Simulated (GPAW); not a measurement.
Entries from a set of simulations; values are calculated unless marked as measured.

```xyz
2
Lattice="0.000 3.061 3.061 3.061 0.000 3.061 3.061 3.061 0.000" Properties=species:S:1:pos:R:3 pbc="T T T" subject="Optical response of PbSe (Clausthalite)" method="DFT, LDA, plane-wave PAW (GPAW data sets), scalar-relativistic, RPA, optical limit (and 2 further levels or steps)" program="GPAW 26.7.0" settings_of_one_run="response mesh 16×16×16, line width 0.2 eV, carrier damping 0.1 eV, local field cutoff 80 eV, cutoff 450 eV, RPA kernel" cost="3 runs, 5.6 min in all on 1 thread of Intel Xeon Platinum 8175M at 2.50GHz (Skylake/Cascade Lake), shared host (the runs of this entry)" notes="The gap is so small that the smearing puts carriers across it; at a true gap they would be absent, and excitons are missing too. GPAW’s carrier term has the form −ωp²/(ω + i·rate)², which damps like twice the rate and fails at low energy, so the curves leave the lowest energies out. The carriers’ damping of 0.1 eV is typed, not computed; it shapes the response at the lowest energies. Spin-orbit coupling is left out although heavy atoms are present." main_peak_of_the_optical_conductivity_above_1_ev_first_axis="2.47 eV" centre_of_weight_of_the_strongest_loss_peak_in_the_window_first_axis="15.1 eV"
Pb    0.000    0.000    0.000
Se    3.061    3.061    3.061
```

[Machine, clock and banner lines and Python warnings are left out of the logs.]

[Logs are printed without paths, hosts, clocks, repeated set-up lines and the standing remarks that a program may print on its own settings, such as how far it seeks lower states.]

[Hosts, paths, dates, database ids (printed as entryN), source tags and the programs' standing remarks are cut or masked in the printed files.]
